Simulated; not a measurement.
## TmSb (Fm-3m): phonons and vibrational spectra

Task: relax TmSb (Fm-3m), then find its harmonic phonons.

Main program and level: unnamed code; DFT LDA, scalar-relativistic, plane waves, PAW.

The database entry behind the starting cell differs from later determinations by our own check (an axis about 0.4 % long against later determinations), so it need not match the best structure at ambient conditions.

In doubt: a part-filled 4f shell, where there is one, can sit in one of many states, so energies may not be the lowest and differences between runs may mislead; derivatives with an open 4f shell can jump between states, which bears on forces and vibrations.

## (1) The structure

It takes space group Fm-3m (No. 225, cubic). The conventional cell has a = 6.105 Å, b = 6.105 Å, c = 6.105 Å, α = 90.00°, β = 90.00°, γ = 90.00°. Nearest to Tm lie 6 Sb at 3.05 Å. Nearest to Sb lie 6 Tm at 3.05 Å. Farther neighbours are not listed.

## (2) A magnetic order at the starting cell, 2 atoms

Phonons depend on the magnetic state, so simple orders are compared first, at the starting cell. This run starts ferromagnetic.

Contents of input.yaml:

```yaml
crystal:
  lattice:
    - [0.0, 3.0527, 3.0527]
    - [3.0527, 0.0, 3.0527]
    - [3.0527, 3.0527, 0.0]
  atoms:
    - { symbol: Tm, position: [0.5, 0.5, 0.5], spin: 2.0 }
    - { symbol: Sb, position: [0.0, 0.0, 0.0] }
kpoints:
  mp_grid: { grid: [8, 8, 8] }
hamiltonian:
  xc: lda
scf:
  occupations: { method: gaussian, width: 0.05 }
  max_iter: 100
output:
  forces: true
  stress: true
  eigenvalues: true
  populations: true
magnetization:
  spin_polarized: true
```

Launch:

```sh
dft run input.yaml --threads 4 --pin off --max-ram 14336MiB --backend cpu --events-out ev --progress --plain --runs-dir out
```

Numbers of over 12 decimals in the logs are rounded to 6 here.

Output:

```text
[...]
k-point 2 ↑: bands = [... 15 lower, 9.5513, 9.7446, 9.8812, 10.6635, 10.6635, 13.6922, 14.0233, 14.0233, ... 1 higher]
  k-point 28 ↓: bands = [... 15 lower, 10.6142, 10.6414, 10.7205, 10.7205, 10.8174, 14.5564, 14.5564, 14.6009, ... 1 higher]
--- Löwdin populations: 2 sites ---
  site symbol       q [e]    m [muB]
     0     Tm     23.1627     1.3880
     1     Sb     14.7964     0.0819
  spilling = 0.001077 (of n_electrons = 38.000000)
[key lines of the parts left out:]
SCF converged after 26 iterations
Magnetization: 1.4741 μB (19.7371 up, 18.2629 down)
Free energy (F): -19019.916875 eV
Fermi energy:    10.761899 eV
P = ⅓ Tr σ = -1.7303 GPa (-17.303 kbar)
```

The job ended after 6.6 s (4 threads of Arm Neoverse V1, shared host; peak memory 0.39 GiB; 22 s of CPU time).

This step gave:

| Property | Result |
| --- | --- |
| magnetization | 1.474 μB |
| absolute magnetization | 1.474 μB |
| site moments | 1.399, 0.03351 μB |
| pressure | -1.730 GPa |
| volume per atom | 28.45 Å³ |
| gap on the k-mesh | 0 eV |

The cell carries a net spin moment of 1.47 μB and an absolute one of 1.47 μB.

## (3) A magnetic order at the starting cell, 4 atoms

Phonons depend on the magnetic state, so simple orders are compared first, at the starting cell. This run starts antiferromagnetic, q = (0.5, 0.5, 0.5).

System of this step: TmSb (Fm-3m). The structure is cubic, space group Fm-3m (No. 225). Conventional cell: a = 6.105 Å, b = 6.105 Å, c = 6.105 Å, α = 90.00°, β = 90.00°, γ = 90.00°. Tm has 6 Sb at 3.05 Å nearest. Nearest to Sb lie 6 Tm at 3.05 Å. Farther neighbours are not listed.

input.yaml, the sections that differ from step 2:

```yaml
crystal:
  lattice:
    - [3.0527, 0.0, -3.0527]
    - [3.0527, -3.0527, 0.0]
    - [-3.0527, -3.0527, -6.1054]
  atoms:
    - { symbol: Tm, position: [0.5, 0.25, 0.75], spin: -2.0 }
    - { symbol: Tm, position: [0.5, 0.75, 0.25], spin: 2.0 }
    - { symbol: Sb, position: [0.0, 0.5, 0.5] }
    - { symbol: Sb, position: [0.0, 0.0, 0.0] }
kpoints:
  mp_grid: { grid: [9, 9, 9] }
# hamiltonian, scf, output, magnetization: as in step 2
```

Output:

```text
Tm: projections on atomic orbitals take those of the free atom [Kr 4d10] 4f13 5s2 5p6 5d0 6s2, of charge +0.00 (hamiltonian.pseudopotentials.projection_atoms); the dataset's partial waves leave at most 2.0e-4 of an orbital's norm unspanned inside its sphere
Engine: dft, aarch64-unknown-linux-gnu
Pseudopotentials: kind: paw
Pseudopotential: Tm, paw, valence charge 23, recommended cutoff 420 eV (normal), Tm.paw
Pseudopotential: Sb, paw, valence charge 15, recommended cutoff 420 eV (normal), Sb.paw
Functional definition: SPW92
  exchange = slater_x
[...]
SCF 3 converged in 3 iterations: F = -38039.846627 eV  dr2 = 2.41e-10
Symmetry: 2 space group operations
k-points: 365 of 729
the translation (0, 0.5, 0.5) carries every atom to within crystal.symmetry.tolerance of an atom of its element with the starting moment reversed, but both spin channels are solved: the run starts from a saved state that isn't shown to keep it, or this solve from the single point that its walk made first
[...]
spin=Collinear: Kerker preconditioning applied to the charge; magnetization (m = ρ↑ − ρ↓) channel mixes plain (no charge-response kernel on spin).
[...]
```

Elapsed: 12 min, on 4 threads; peak memory 8.1 GiB.

The run was cut off at its time limit.

The program's message: “Warning: RAYON”

## (4) A magnetic order at the starting cell, 4 atoms (run 2)

Phonons depend on the magnetic state, so simple orders are compared first, at the starting cell. This run starts antiferromagnetic, q = (0.5, 0.5, 0).

input.yaml, the sections that differ from step 3:

```yaml
crystal:
  lattice:
    - [3.0527, -3.0527, 0.0]
    - [-3.0527, -3.0527, 0.0]
    - [0.0, 0.0, -6.1054]
  atoms:
    - { symbol: Tm, position: [0.5, 0.5, 0.0], spin: -2.0 }
    - { symbol: Tm, position: [0.0, 0.0, 0.5], spin: 2.0 }
    - { symbol: Sb, position: [0.5, 0.5, 0.5] }
    - { symbol: Sb, position: [0.0, 0.0, 0.0] }
kpoints:
  mp_grid: { grid: [8, 8, 6] }
# hamiltonian, scf, output, magnetization: as in step 3
```

Output:

```text
Tm: projections on atomic orbitals take those of the free atom [Kr 4d10] 4f13 5s2 5p6 5d0 6s2, of charge +0.00 (hamiltonian.pseudopotentials.projection_atoms); the dataset's partial waves leave at most 2.0e-4 of an orbital's norm unspanned inside its sphere
Engine: dft, aarch64-unknown-linux-gnu
Pseudopotentials: kind: paw
Pseudopotential: Tm, paw, valence charge 23, recommended cutoff 420 eV (normal), Tm.paw
Pseudopotential: Sb, paw, valence charge 15, recommended cutoff 420 eV (normal), Sb.paw
Functional definition: SPW92
  exchange = slater_x
[...]
k-points: 196 of 384
[...]
Starting moments: Σ|m| = 4 μB on 2 of 4 sites; this step starts from the density that it was given
[...]
the translation (0.5, 0.5, 0.5) carries every atom to within crystal.symmetry.tolerance of an atom of its element with the starting moment reversed, but both spin channels are solved: the run starts from a saved state that isn't shown to keep it, or this solve from the single point that its walk made first
[...]
spin=Collinear: Kerker preconditioning applied to the charge; magnetization (m = ρ↑ − ρ↓) channel mixes plain (no charge-response kernel on spin).
[...]
```

Run time: 11 min. Hardware: 4 threads; peak memory 5 GiB.

The run was cut off at its time limit.

The program's message: “Warning: RAYON”

## (5) Relaxation

The cell and atoms are relaxed, since residual forces and stress would shift the frequencies.

System of this step: TmSb (Fm-3m). The structure is cubic, space group Fm-3m (No. 225). Conventional cell: a = 6.105 Å, b = 6.105 Å, c = 6.105 Å, α = 90.00°, β = 90.00°, γ = 90.00°. Nearest to Tm lie 6 Sb at 3.05 Å. Sb has 6 Tm at 3.05 Å nearest. Farther neighbours are not listed.

input.yaml, the sections that differ from step 4:

```yaml
crystal:
  lattice:
    - [0.0, 3.0527, 3.0527]
    - [3.0527, 0.0, 3.0527]
    - [3.0527, 3.0527, 0.0]
  atoms:
    - { symbol: Tm, position: [0.5, 0.5, 0.5], spin: 1.56 }
    - { symbol: Sb, position: [0.0, 0.0, 0.0] }
kpoints:
  mp_grid: { grid: [12, 12, 12] }
scf:
  occupations: { method: gaussian, width: 0.1 }
relax:
  adjacent_minimum: "off"
  f_tol: 0.005
  max_steps: 80
  cell: { stress_tol: 0.05 }
# hamiltonian, output, magnetization: as in step 4
```

Output:

```text
[...]
Crystal: 2 atoms, lattice volume = 56.896 Å³
Basis set: ecut = 420 eV, 1139 PW (Γ)
Bands: 24, of which v1, the nominal top of the filled ones, is band 19 counted from 1 (18 counted from 0)
Symmetry: 48 space group operations
[...]
k-points: 72 of 1728
[...]
Starting moments: Σ|m| = 1.56 μB on 1 of 2 sites
[...]
SCF iter   1: F=—  HF=-19020.480326 eV  |F-HF|=—  |Δ(HF+E_count)|=         —  Δρ=3.96e-2 (↑2.04e-2 ↓3.96e-2)  dr2=2.46e0  dr2_m=1.07e-1  M=1.387 μB ∫|m|=1.387 μB  β_m=0.30  ethr=3.10e-3  ⟨swp⟩=5.6  Hψ=14125  notcnv=0
[...]
SCF iter  17: F=-19019.950954 eV  HF=-19019.950954 eV  |F-HF|=9.39e-10  |Δ(HF+E_count)|=  8.84e-10  Δρ=1.45e-6 (↑4.44e-7 ↓1.45e-6)  dr2=1.48e-9  dr2_m=1.91e-10  M=1.501 μB ∫|m|=1.502 μB  ethr=6.92e-12  ⟨swp⟩=3.7  Hψ=15392  notcnv=0
SCF 1 converged in 17 iterations: F = -19019.950954 eV  dr2 = 1.48e-9
[...]
relax step   1: F+E_penalty+E_count = -19019.95095367 eV  Δ(F+E_penalty+E_count) = +0.000e0 eV  max|allowed force component| = 6.732e-29 eV/Å  Δτ_max = 0.0000 Å  P = -1.689 GPa  Ω = 56.896 Å³  (17 SCF iters, dr2 threshold 1.00e-7 eV, accepted)
Crystal: 2 atoms, lattice volume = 54.225 Å³
Basis set: ecut = 420 eV, 1067 PW (Γ)
[...]
SCF iter   9: F=-19019.959335 eV  HF=-19019.959335 eV  |F-HF|=4.96e-8  |Δ(HF+E_count)|=   1.80e-8  Δρ=1.34e-5 (↑1.11e-6 ↓1.34e-5)  dr2=7.86e-8  dr2_m=2.12e-8  M=1.494 μB ∫|m|=1.494 μB  ethr=3.79e-10  ⟨swp⟩=5.1  Hψ=19280  notcnv=0
SCF 2 converged in 9 iterations: F = -19019.959335 eV  dr2 = 7.86e-8
relax step   2: F+E_penalty+E_count = -19019.95933478 eV  Δ(F+E_penalty+E_count) = -8.381e-3 eV  max|allowed force component| = 1.946e-28 eV/Å  Δτ_max = 0.0000 Å  P = +0.872 GPa  Ω = 54.225 Å³  energy of the carried Pulay correction = +6.820e-4 eV  (9 SCF iters, dr2 threshold 2.00e-7 eV, accepted)
Crystal: 2 atoms, lattice volume = 55.106 Å³
[...]
SCF iter   9: F=-19019.961347 eV  HF=-19019.961347 eV  |F-HF|=7.48e-9  |Δ(HF+E_count)|=   1.39e-8  Δρ=3.26e-6 (↑2.44e-7 ↓3.26e-6)  dr2=4.43e-9  dr2_m=1.33e-9  M=1.497 μB ∫|m|=1.497 μB  ethr=2.12e-10  ⟨swp⟩=3.9  Hψ=13639  notcnv=0
SCF 3 converged in 9 iterations: F = -19019.961347 eV  dr2 = 4.43e-9
relax step   3: F+E_penalty+E_count = -19019.96134669 eV  Δ(F+E_penalty+E_count) = -2.012e-3 eV  max|allowed force component| = 2.866e-29 eV/Å  Δτ_max = 0.0000 Å  P = -0.044 GPa  Ω = 55.106 Å³  energy of the carried Pulay correction = +4.510e-4 eV  (9 SCF iters, dr2 threshold 2.00e-7 eV, accepted)
[...]
SCF iter  13: F=-19019.960899 eV  HF=-19019.960899 eV  |F-HF|=0.00e0  |Δ(HF+E_count)|=  7.28e-12  Δρ=2.39e-8 (↑1.81e-9 ↓2.39e-8)  dr2=2.16e-13  dr2_m=6.66e-14  M=1.497 μB ∫|m|=1.497 μB  ethr=1.00e-12  ⟨swp⟩=4.1  Hψ=14904  notcnv=0
SCF 4 converged in 13 iterations: F = -19019.960899 eV  dr2 = 2.16e-13
relax step   4: F+E_penalty+E_count = -19019.96089907 eV  Δ(F+E_penalty+E_count) = +4.476e-4 eV  max|allowed force component| = 1.959e-29 eV/Å  Δτ_max = 0.0000 Å  P = -0.047 GPa  Ω = 55.106 Å³  stress off target by 4.66e-2 GPa  SCF on the basis re-selected at this cell (its energy is not comparable with the rows above)  (13 SCF iters)
basis re-selected at this cell: Δ(F+E_penalty+E_count) = +4.476e-4 eV, ΔP = -0.002 GPa vs the last step (what re-selecting the basis moved, of the pressure what is left beyond the Pulay correction that the steps carried, after the strain that the cell walked since its last selection, with what the two solves' SCF thresholds leave and, on support functions, any second-order correction that the steps lacked; it is no m [...]
SCF converged after 13 iterations
Magnetization: 1.4968 μB (19.7484 up, 18.2516 down)
Absolute magnetization: 1.4965 μB (∫|ρ↑−ρ↓|, with the PAW one-centre terms)
[...]
Per-site moments (μB) at R_I (Å): [(1.416084, 1.245890), (0.033463, 1.245890)]
Free energy (F): -19019.960899 eV
[...]
Internal energy: -19019.881246 eV  (E = F + TS)
E sigma→0 (E₀):  -19019.921073 eV
Entropy (-TS):   -0.079653 eV (-39.826 meV/atom)
Fermi energy:    11.224788 eV
[...]
--- Stress (GPa, compression-positive) ---
       -0.046649      -0.000000      -0.000000
       -0.000000      -0.046649      -0.000000
       -0.000000      -0.000000      -0.046649
  P = ⅓ Tr σ = -0.0466 GPa (-0.466 kbar)
--- Band table (eV; the first three rows and the last of 144) ---
  k-point 0 ↑: bands = [... 15 lower, 9.9865, 10.1717, 12.9028, 12.9028, 12.9028, 13.5538, 13.5538, 13.5538, ... 1 higher]
  k-point 1 ↑: bands = [... 15 lower, 9.9866, 10.1732, 12.0604, 12.4190, 12.4190, 13.7374, 13.7374, 13.8807, ... 1 higher]
  k-point 2 ↑: bands = [... 15 lower, 9.9870, 10.1766, 10.9324, 11.7166, 11.7166, 14.0436, 14.0454, 14.0454, ... 1 higher]
  k-point 71 ↓: bands = [... 15 lower, 11.0773, 11.0949, 11.1582, 11.1582, 11.2635, 15.0609, 15.0609, 15.1720, ... 1 higher]
--- Relaxed structure (3 steps of the walk, 3 accepted, 1 SCFs on fresh bases) ---
  F+E_penalty+E_count = -19019.96089907 eV   max|allowed force component| = 1.959e-29 eV/Å   (the final SCF, on the basis selected at the relaxed cell)
  cell:  # Å, volume = 55.1058 Å³
    - [0, 3.020339, 3.020339]
    - [3.020339, 0, 3.020339]
    - [3.020339, 3.020339, 0]
  atoms:
    - { symbol: Tm, position: [0.5, 0.5, 0.5] }
    - { symbol: Sb, position: [0, 0, 0] }
--- Löwdin populations: 2 sites ---
  site symbol       q [e]    m [muB]
     0     Tm     23.2090     1.4087
     1     Sb     14.7511     0.0838
  spilling = 0.001051 (of n_electrons = 38.000000)
```

The job ended after 20 s (4 threads; peak memory 0.5 GiB; 73 s of CPU time).

The steps of the relaxation:

```
step  energy less that of the first step (eV)  largest force component (eV/Å)  pressure (GPa)  volume (Å³)
   1                                   0.0000                          0.0000           -1.69        56.90
   2                                  -0.0084                          0.0000            0.87        54.22
   3                                  -0.0104                          0.0000           -0.04        55.11
  4*                                  -0.0099                          0.0000           -0.05        55.11
```

Relaxation steps marked * repeat the geometry before them on a plane-wave basis chosen anew for their cell, so energy and pressure can jump there.

Forces are held to the 48 operations that the run works with; a distortion that breaks them can't arise in this run.

| conventional cell, symmetrised | before | after | change |
| --- | --- | --- | --- |
| a (Å) | 6.105 | 6.041 | -1.1 % |
| b (Å) | 6.105 | 6.041 | -1.1 % |
| c (Å) | 6.105 | 6.041 | -1.1 % |
| volume (Å³/atom) | 28.45 | 27.55 | -3.1 % |

The relaxed structure:

```xyz
2
Lattice="0.0000 3.0203 3.0203 3.0203 0.0000 3.0203 3.0203 3.0203 0.0000" Properties=species:S:1:pos:R:3 pbc="T T T"
Tm    3.0203    3.0203    3.0203
Sb    0.0000    0.0000    0.0000
```

Numbers from this step:

| Quantity | Value |
| --- | --- |
| magnetization | 1.497 μB |
| absolute magnetization | 1.496 μB |
| site moments | 1.416, 0.03346 μB |
| pressure | -0.04665 GPa |
| volume per atom | 27.55 Å³ |

In this step the volume went from 28.45 to 27.55 Å³/atom.

## (6) Relaxing to small forces for the phonons

Phonons need a cell at rest on their own settings, so the relaxation is repeated with tight tolerances on forces and stress, using the mesh and the filling of the phonon run that follows.

input.yaml, the sections that differ from step 5:

```yaml
crystal:
  lattice:
    - [0.0, 3.0203390742, 3.0203390742]
    - [3.0203390742, 0.0, 3.0203390742]
    - [3.0203390742, 3.0203390742, 0.0]
  atoms:
    - { symbol: Tm, position: [0.5, 0.5, 0.5], spin: 1.56 }
    - { symbol: Sb, position: [0.0, 0.0, 0.0] }
scf:
  occupations: { method: gaussian, width: 0.15 }
relax:
  adjacent_minimum: "off"
  f_tol: 0.001
  max_steps: 60
  cell: { stress_tol: 0.01 }
# kpoints, hamiltonian, output, magnetization: as in step 5
```

Output:

```text
[...]
Crystal: 2 atoms, lattice volume = 55.106 Å³
Basis set: ecut = 420 eV, 1067 PW (Γ)
Bands: 24, of which v1, the nominal top of the filled ones, is band 19 counted from 1 (18 counted from 0)
Symmetry: 48 space group operations
[...]
k-points: 72 of 1728
[...]
Starting moments: Σ|m| = 1.56 μB on 1 of 2 sites
[...]
cell:  # Å, volume = 55.1282 Å³
    - [0, 3.020749, 3.020749]
    - [3.020749, 0, 3.020749]
    - [3.020749, 3.020749, 0]
  atoms:
    - { symbol: Tm, position: [0.500000, 0.500000, 0.500000] }
    - { symbol: Sb, position: [0, 0, 0] }
--- Löwdin populations: 2 sites ---
  site symbol       q [e]    m [muB]
     0     Tm     23.2067     1.4134
     1     Sb     14.7533     0.0792
  spilling = 0.001053 (of n_electrons = 38.000000)
[key lines of the parts left out:]
SCF converged after 15 iterations
Magnetization: 1.4970 μB (19.7485 up, 18.2515 down)
Free energy (F): -19020.008924 eV
Fermi energy:    11.215877 eV
P = ⅓ Tr σ = -0.0077 GPa (-0.077 kbar)
```

Elapsed: 16 s, on 4 threads; peak memory 0.49 GiB.

Little changed from the start: no atom moved by 0.005 Å and no cell edge by 0.1 %.

Numbers from this step:

- absolute magnetization: 1.497 μB
- site moments: 1.422, 0.03013 μB
- pressure: -0.007741 GPa
- volume per atom: 27.56 Å³

The forces vanish by symmetry and the pressure is -0.008 GPa, within the tolerances set. The cell now holds 27.56 Å³/atom.

[end of part 1 of 2]

[Logs are printed without paths, hosts, clocks, repeated set-up lines and the standing remarks that a program may print on its own settings, such as how far it seeks lower states.]

[Hosts, paths, dates, database ids (printed as entryN), source tags and the programs' standing remarks are cut or masked in the printed files.]
